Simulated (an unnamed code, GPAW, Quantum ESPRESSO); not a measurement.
# Angle-resolved view of the (100) face of CsCl-type BaZn (slab Ba3Zn2), part 5 of 8

Aim: the bands that angle-resolved photoemission would see on the (100) face of CsCl-type BaZn (slab Ba3Zn2), and the vacuum level.

unnamed code, Quantum ESPRESSO 7.5 and GPAW 26.7.0; DFT, PBEsol, plane-wave PAW, default files, scalar-relativistic (the session's first sound run).

So far, work function, upper face (eV): step 2 (relaxing the atoms, PBEsol) 2.53; step 3 (layer-resolved bands, DOS and potential, PBEsol) 2.50; step 4 (with spin–orbit coupling, PBEsol spin-orbit) 2.50; step 5 (with LDA) 2.64; step 7 (Quantum ESPRESSO: planar potential) 2.50.

## 8. Projected DOS and spectra

Level of this step: DFT, PBEsol, plane waves, ultrasoft GBRV pseudopotentials, scalar-relativistic (Quantum ESPRESSO).

projwfc.x splits the states by atom and shell, which the spectra need, since each shell has its own cross section.

projwfc.in reads:

```
&projwfc
  prefix = 'pes'
  outdir = './tmp'
  filpdos = 'pes'
  ngauss = 0
  degauss = 0.01102
  DeltaE = 0.05
  Emin = -26.77
  Emax = 15.23
/
```

Run with:

```bash
$ OMP_NUM_THREADS=1 mpirun -n 4 projwfc.x -in projwfc.in > projwfc.out
```

What it wrote:

```text
[banner, memory and clock lines left out]
Program PROJWFC v.7.5 starts

          URL

     ./tmp/pes.save/

     IMPORTANT: XC functional enforced from input :
     Exchange-correlation= PBESOL
                           (   1   4  10   8   0   0   0)
     Any further DFT definition will be discarded
     Please, verify this is what you really want

     Check: negative core charge=   -0.000001

     negative rho (up, down):  2.650E-01 0.000E+00

     Gaussian broadening (read from input): ngauss,degauss=   0    0.011020

     Calling projwave ....
     one sub-group per band group will be used

     linear algebra parallelized on   4 procs

  Problem Sizes
  natomwfc =           65
  nx       =           33
  nbnd     =           46
  nkstot   =           21
  npwx     =         2587
  nkb      =          111

     Atomic states used for projection
     (read from pseudopotential files):

     state #   1: atom   1 (Ba ), wfc  1 (l=0 m= 1)
     state #   2: atom   1 (Ba ), wfc  2 (l=1 m= 1)
     state #   3: atom   1 (Ba ), wfc  2 (l=1 m= 2)
     state #   4: atom   1 (Ba ), wfc  2 (l=1 m= 3)
     state #   5: atom   1 (Ba ), wfc  3 (l=2 m= 1)
     state #   6: atom   1 (Ba ), wfc  3 (l=2 m= 2)
     state #   7: atom   1 (Ba ), wfc  3 (l=2 m= 3)
     state #   8: atom   1 (Ba ), wfc  3 (l=2 m= 4)
     state #   9: atom   1 (Ba ), wfc  3 (l=2 m= 5)
     state #  10: atom   1 (Ba ), wfc  4 (l=0 m= 1)
     state #  11: atom   1 (Ba ), wfc  5 (l=1 m= 1)
     state #  12: atom   1 (Ba ), wfc  5 (l=1 m= 2)
     state #  13: atom   1 (Ba ), wfc  5 (l=1 m= 3)
     state #  14: atom   2 (Zn ), wfc  1 (l=0 m= 1)
     state #  15: atom   2 (Zn ), wfc  2 (l=1 m= 1)
     state #  16: atom   2 (Zn ), wfc  2 (l=1 m= 2)
     state #  17: atom   2 (Zn ), wfc  2 (l=1 m= 3)
     state #  18: atom   2 (Zn ), wfc  3 (l=2 m= 1)
     state #  19: atom   2 (Zn ), wfc  3 (l=2 m= 2)
     state #  20: atom   2 (Zn ), wfc  3 (l=2 m= 3)
     state #  21: atom   2 (Zn ), wfc  3 (l=2 m= 4)
     state #  22: atom   2 (Zn ), wfc  3 (l=2 m= 5)
     state #  23: atom   2 (Zn ), wfc  4 (l=0 m= 1)
     state #  24: atom   2 (Zn ), wfc  5 (l=1 m= 1)
     state #  25: atom   2 (Zn ), wfc  5 (l=1 m= 2)
     state #  26: atom   2 (Zn ), wfc  5 (l=1 m= 3)
     state #  27: atom   3 (Ba ), wfc  1 (l=0 m= 1)
     state #  28: atom   3 (Ba ), wfc  2 (l=1 m= 1)
     state #  29: atom   3 (Ba ), wfc  2 (l=1 m= 2)
[...]
state #  40: atom   4 (Zn ), wfc  1 (l=0 m= 1)
     state #  41: atom   4 (Zn ), wfc  2 (l=1 m= 1)
     state #  42: atom   4 (Zn ), wfc  2 (l=1 m= 2)
     state #  43: atom   4 (Zn ), wfc  2 (l=1 m= 3)
     state #  44: atom   4 (Zn ), wfc  3 (l=2 m= 1)
     state #  45: atom   4 (Zn ), wfc  3 (l=2 m= 2)
     state #  46: atom   4 (Zn ), wfc  3 (l=2 m= 3)
     state #  47: atom   4 (Zn ), wfc  3 (l=2 m= 4)
     state #  48: atom   4 (Zn ), wfc  3 (l=2 m= 5)
     state #  49: atom   4 (Zn ), wfc  4 (l=0 m= 1)
     state #  50: atom   4 (Zn ), wfc  5 (l=1 m= 1)
     state #  51: atom   4 (Zn ), wfc  5 (l=1 m= 2)
     state #  52: atom   4 (Zn ), wfc  5 (l=1 m= 3)
[...]
state #  58: atom   5 (Ba ), wfc  3 (l=2 m= 2)
     state #  59: atom   5 (Ba ), wfc  3 (l=2 m= 3)
     state #  60: atom   5 (Ba ), wfc  3 (l=2 m= 4)
     state #  61: atom   5 (Ba ), wfc  3 (l=2 m= 5)
     state #  62: atom   5 (Ba ), wfc  4 (l=0 m= 1)
     state #  63: atom   5 (Ba ), wfc  5 (l=1 m= 1)
     state #  64: atom   5 (Ba ), wfc  5 (l=1 m= 2)
     state #  65: atom   5 (Ba ), wfc  5 (l=1 m= 3)

 k =   0.0000000000  0.0000000000  0.0000000000
==== e(   1) =  -122.39162 eV ====
     psi = 0.486*[#  14]+0.486*[#  40]+0.014*[#  37]+0.003*[#  11]+0.003*[#  63]
          +0.002*[#  10]+0.002*[#  62]+0.002*[#  23]+0.002*[#  49]
    |psi|^2 = 1.000
==== e(   2) =  -122.39162 eV ====
     psi = 0.490*[#  14]+0.490*[#  40]+0.006*[#  36]+0.003*[#  11]+0.003*[#  63]
          +0.003*[#  10]+0.003*[#  62]+0.001*[#  23]+0.001*[#  49]
    |psi|^2 = 1.000
==== e(   3) =   -76.70799 eV ====
     psi = 0.499*[#  15]+0.499*[#  41]
    |psi|^2 = 1.000
==== e(   4) =   -76.70799 eV ====
     psi = 0.500*[#  15]+0.500*[#  41]
    |psi|^2 = 1.000
==== e(   5) =   -76.70024 eV ====
     psi = 0.250*[#  16]+0.250*[#  17]+0.250*[#  42]+0.250*[#  43]
    |psi|^2 = 1.000
==== e(   6) =   -76.70024 eV ====
     psi = 0.250*[#  16]+0.250*[#  17]+0.250*[#  42]+0.250*[#  43]
    |psi|^2 = 1.000
==== e(   7) =   -76.70024 eV ====
     psi = 0.250*[#  16]+0.250*[#  17]+0.250*[#  42]+0.250*[#  43]
    |psi|^2 = 1.000
==== e(   8) =   -76.70024 eV ====
     psi = 0.250*[#  16]+0.250*[#  17]+0.250*[#  42]+0.250*[#  43]
    |psi|^2 = 1.000
==== e(   9) =   -25.44930 eV ====
     psi = 0.457*[#   1]+0.457*[#  53]+0.018*[#  36]+0.016*[#  24]+0.016*[#  50]
          +0.007*[#  27]+0.005*[#  31]+0.005*[#  10]+0.005*[#  62]+0.003*[#   5]
          +0.003*[#  57]+0.003*[#  23]+0.003*[#  49]
    |psi|^2 = 1.000
==== e(  10) =   -25.44755 eV ====
     psi = 0.446*[#   1]+0.446*[#  53]+0.047*[#  37]+0.022*[#  24]+0.022*[#  50]
          +0.004*[#   5]+0.004*[#  57]+0.001*[#  10]+0.001*[#  62]
    |psi|^2 = 1.000
==== e(  11) =   -24.95161 eV ====
     psi = 0.863*[#  27]+0.034*[#  24]+0.034*[#  50]+0.016*[#  11]+0.016*[#  63]
          +0.009*[#  10]+0.009*[#  62]+0.008*[#  31]+0.004*[#   5]+0.004*[#  57]
          +0.001*[#  23]+0.001*[#  49]
    |psi|^2 = 1.000
==== e(  12) =   -10.95939 eV ====
     psi = 0.361*[#   2]+0.361*[#  54]+0.197*[#  28]+0.041*[#  37]+0.012*[#  11]
          +0.012*[#  63]+0.006*[#  23]+0.006*[#  49]+0.001*[#   5]+0.001*[#  57]

    |psi|^2 = 1.000
==== e(  13) =   -10.78411 eV ====
     psi = 0.475*[#   2]+0.475*[#  54]+0.016*[#  36]+0.014*[#  31]+0.005*[#  23]
          +0.005*[#  49]+0.004*[#  11]+0.004*[#  63]
    |psi|^2 = 1.000
==== e(  14) =   -10.35020 eV ====
     psi = 0.232*[#   3]+0.232*[#   4]+0.232*[#  55]+0.232*[#  56]+0.015*[#  12]
          +0.015*[#  13]+0.015*[#  64]+0.015*[#  65]+0.003*[#  29]+0.003*[#  30]
          +0.001*[#  25]+0.001*[#  26]+0.001*[#  51]+0.001*[#  52]
    |psi|^2 = 1.000
==== e(  15) =   -10.35020 eV ====
     psi = 0.232*[#   3]+0.232*[#   4]+0.232*[#  55]+0.232*[#  56]+0.015*[#  12]
          +0.015*[#  13]+0.015*[#  64]+0.015*[#  65]+0.003*[#  29]+0.003*[#  30]
          +0.001*[#  25]+0.001*[#  26]+0.001*[#  51]+0.001*[#  52]
    |psi|^2 = 1.000
==== e(  16) =   -10.34753 eV ====
     psi = 0.234*[#   3]+0.234*[#   4]+0.234*[#  55]+0.234*[#  56]+0.014*[#  12]
          +0.014*[#  13]+0.014*[#  64]+0.014*[#  65]
    |psi|^2 = 1.000
[...]
psi = 0.234*[#   3]+0.234*[#   4]+0.234*[#  55]+0.234*[#  56]+0.014*[#  12]
          +0.014*[#  13]+0.014*[#  64]+0.014*[#  65]
[...]
psi = 0.248*[#  19]+0.248*[#  20]+0.248*[#  45]+0.248*[#  46]
[...]
+0.079*[#  44]
[...]
+0.040*[#  46]+0.003*[#  21]+0.003*[#  47]
[...]
+0.003*[#  48]
[...]
+0.155*[#  46]
[...]
+0.001*[#  58]+0.001*[#  59]
[...]
+0.001*[#  56]
[...]
+0.002*[#  30]
[...]
+0.001*[#  51]+0.001*[#  52]+0.001*[#  18]+0.001*[#  44]
[...]
+0.001*[#  13]+0.001*[#  27]+0.001*[#  64]+0.001*[#  65]
[...]
+0.001*[#  39]+0.001*[#  64]+0.001*[#  65]
[...]
+0.002*[#  23]+0.002*[#  49]
[...]
+0.002*[#  23]+0.002*[#  49]
[...]
+0.006*[#   9]+0.006*[#  61]
[...]
+0.001*[#  53]
[...]
k =   0.0000000000  0.2000000000  0.0000000000
[...]
+0.001*[#  62]
[...]
psi = 0.499*[#  15]+0.499*[#  41]
[...]
psi = 0.500*[#  15]+0.500*[#  41]
[...]
psi = 0.250*[#  16]+0.250*[#  17]+0.250*[#  42]+0.250*[#  43]
[...]
+0.001*[#   5]+0.001*[#  57]
[...]
+0.004*[#  51]+0.004*[#  52]
[...]
+0.001*[#  56]
[...]
+0.001*[#  39]
[...]
+0.002*[#   2]+0.002*[#  54]
[...]
+0.001*[#   8]+0.001*[#  60]
[...]
+0.012*[#  44]+0.002*[#  36]
[...]
+0.012*[#  48]+0.001*[#  35]
[...]
k =   0.0000000000  0.3000000000  0.0000000000
[...]
psi = 0.499*[#  15]+0.499*[#  41]
[...]
psi = 0.500*[#  15]+0.500*[#  41]
[...]
psi = 0.497*[#  22]+0.497*[#  48]
[...]
k =   0.0000000000  0.4000000000  0.0000000000
[...]
psi = 0.499*[#  15]+0.499*[#  41]
[...]
psi = 0.500*[#  15]+0.500*[#  41]
[...]
psi = 0.497*[#  22]+0.497*[#  48]
[...]
k =   0.0000000000 -0.5000000000  0.0000000000
[...]
psi = 0.499*[#  15]+0.499*[#  41]
[...]
psi = 0.500*[#  15]+0.500*[#  41]
[...]
psi = 0.497*[#  22]+0.497*[#  48]
[...]
k =   0.1000000000  0.1000000000  0.0000000000
[...]
psi = 0.499*[#  15]+0.499*[#  41]
[...]
psi = 0.500*[#  15]+0.500*[#  41]
[...]
k =   0.1000000000  0.2000000000  0.0000000000
[...]
psi = 0.499*[#  15]+0.499*[#  41]
[...]
psi = 0.500*[#  15]+0.500*[#  41]
[...]
psi = 0.250*[#  16]+0.250*[#  17]+0.250*[#  42]+0.250*[#  43]
[...]
psi = 0.250*[#  16]+0.250*[#  17]+0.250*[#  42]+0.250*[#  43]
[...]
psi = 0.250*[#  16]+0.250*[#  17]+0.250*[#  42]+0.250*[#  43]
[...]
+0.003*[#  49]+0.002*[#  
[... cut ...]
6]+0.009*[#  51]
[...]
+0.003*[#  51]+0.003*[#  52]+0.001*[#   5]+0.001*[#  57]
[...]
+0.001*[#  21]+0.001*[#  47]+0.001*[#   9]+0.001*[#  61]
[...]
psi = 0.416*[#  21]+0.416*[#  47]+0.081*[#  18]+0.081*[#  44]
[...]
+0.002*[#   5]+0.002*[#  57]
[...]
+0.001*[#  23]+0.001*[#  49]
[...]
+0.001*[#  38]+0.001*[#  39]
[...]
+0.002*[#  39]+0.001*[#   1]+0.001*[#  53]
[...]
+0.005*[#  26]+0.005*[#  51]+0.005*[#  52]
[...]
+0.001*[#  48]
[...]
+0.001*[#  39]
[...]
+0.001*[#  23]+0.001*[#  49]
[...]
+0.002*[#  10]+0.002*[#  62]+0.001*[#  29]+0.001*[#  30]
[...]
+0.003*[#  14]+0.003*[#  40]+0.002*[#  32]+0.002*[#  33]
[...]
k =   0.3000000000  0.3000000000  0.0000000000
[...]
psi = 0.492*[#  14]+0.492*[#  40]+0.002*[#  37]
[...]
+0.001*[#  23]+0.001*[#  49]
[...]
psi = 0.499*[#  15]+0.499*[#  41]
[...]
psi = 0.500*[#  15]+0.500*[#  41]
[...]
psi = 0.250*[#  16]+0.250*[#  17]+0.250*[#  42]+0.250*[#  43]
[...]
psi = 0.250*[#  16]+0.250*[#  17]+0.250*[#  42]+0.250*[#  43]
[...]
psi = 0.250*[#  16]+0.250*[#  17]+0.250*[#  42]+0.250*[#  43]
[...]
psi = 0.250*[#  16]+0.250*[#  17]+0.250*[#  42]+0.250*[#  43]
[...]
+0.003*[#  50]+0.001*[#  36]
[...]
+0.002*[#  62]+0.002*[#   1]+0.002*[#  53]
[...]
+0.002*[#  31]
[...]
+0.001*[#  51]+0.001*[#  52]
[...]
+0.002*[#  65]+0.001*[#  38]+0.001*[#  39]
[...]
+0.001*[#  33]
[...]
+0.001*[#  39]+0.001*[#  58]+0.001*[#  59]
[...]
+0.008*[#  31]+0.005*[#  35]+0.004*[#   3]+0.004*[#   4]+0.004*[#  55]
          +0.004*[#  56]+0.003*[#  11]+0.003*[#  63]+0.002*[#  25]+0.002*[#  26]
          +0.002*[#  51]+0.002*[#  52]+0.002*[#  23]+0.002*[#  49]
[...]
+0.005*[#  51]+0.005*[#  52]+0.005*[#  38]+0.005*[#  39]+0.003*[#   3]
          +0.003*[#   4]+0.003*[#  55]+0.003*[#  56]+0.001*[#  12]+0.001*[#  13]
          +0.001*[#  64]+0.001*[#  65]
[...]
+0.007*[#  63]+0.006*[#   5]+0.006*[#  57]+0.002*[#  10]+0.002*[#  62]
          +0.002*[#  12]+0.002*[#  13]+0.001*[#  25]+0.001*[#  26]+0.001*[#  51]
          +0.001*[#  52]+0.002*[#  64]+0.002*[#  65]
[...]
+0.110*[#  48]+0.002*[#  36]+0.001*[#  18]+0.001*[#  44]
[...]
+0.032*[#  20]+0.032*[#  45]+0.032*[#  46]+0.003*[#  35]
[...]
+0.111*[#  46]+0.008*[#  18]+0.008*[#  44]+0.002*[#  32]+0.002*[#  33]

    |psi|^2 = 1.000
==== e(  24) =    -3.60635 eV ====
     psi = 0.244*[#  19]+0.244*[#  20]+0.244*[#  45]+0.244*[#  46]+0.008*[#  21]
          +0.008*[#  47]+0.002*[#  32]+0.002*[#  33]
    |psi|^2 = 1.000
==== e(  25) =    -3.60345 eV ====
     psi = 0.202*[#  22]+0.202*[#  48]+0.136*[#  19]+0.136*[#  20]+0.136*[#  45]
          +0.136*[#  46]+0.021*[#  18]+0.021*[#  44]+0.001*[#  28]+0.001*[#   9]
          +0.001*[#  61]
    |psi|^2 = 1.000
==== e(  26) =    -3.60205 eV ====
     psi = 0.238*[#  18]+0.238*[#  44]+0.210*[#  22]+0.210*[#  48]+0.024*[#  19]
          +0.024*[#  20]+0.024*[#  45]+0.024*[#  46]+0.001*[#  31]
    |psi|^2 = 1.000
==== e(  27) =    -3.59531 eV ====
     psi = 0.246*[#  19]+0.246*[#  20]+0.246*[#  45]+0.246*[#  46]+0.004*[#  21]
          +0.004*[#  47]
    |psi|^2 = 1.000
==== e(  28) =    -3.57038 eV ====
     psi = 0.469*[#  18]+0.469*[#  44]+0.027*[#  22]+0.027*[#  48]+0.001*[#  19]
          +0.001*[#  20]+0.001*[#  45]+0.001*[#  46]
    |psi|^2 = 1.000
==== e(  29) =    -3.57011 eV ====
     psi = 0.490*[#  21]+0.490*[#  47]+0.004*[#  19]+0.004*[#  20]+0.004*[#  45]
          +0.004*[#  46]
    |psi|^2 = 1.000
==== e(  30) =    -3.56937 eV ====
     psi = 0.494*[#  21]+0.494*[#  47]+0.002*[#  19]+0.002*[#  20]+0.002*[#  45]
          +0.002*[#  46]
    |psi|^2 = 1.000
==== e(  31) =    -0.42889 eV ====
     psi = 0.195*[#  23]+0.195*[#  49]+0.093*[#  35]+0.062*[#  38]+0.062*[#  39]
          +0.035*[#   9]+0.035*[#  61]+0.028*[#  36]+0.020*[#  12]+0.02
```

Numbers from this step:

```yaml
share_of_occupied_states_in_no_projected_shell: 0.0012 of the occupied states in the window
dos_at_the_fermi_level: 4.141 states/eV/cell
```

(Part 5 of 8 ends here.)

[Logs are printed without paths, hosts, clocks, repeated set-up lines and the standing remarks that a program may print on its own settings, such as how far it seeks lower states.]

[Hosts, paths, dates, database ids (printed as entryN), source tags and the programs' standing remarks are cut or masked in the printed files.]

[Maps of the electrostatic potential energy from the unnamed code leave out the sawtooth potential of an applied field or a dipole correction, so their vacuum need not be flat; work functions include it.]
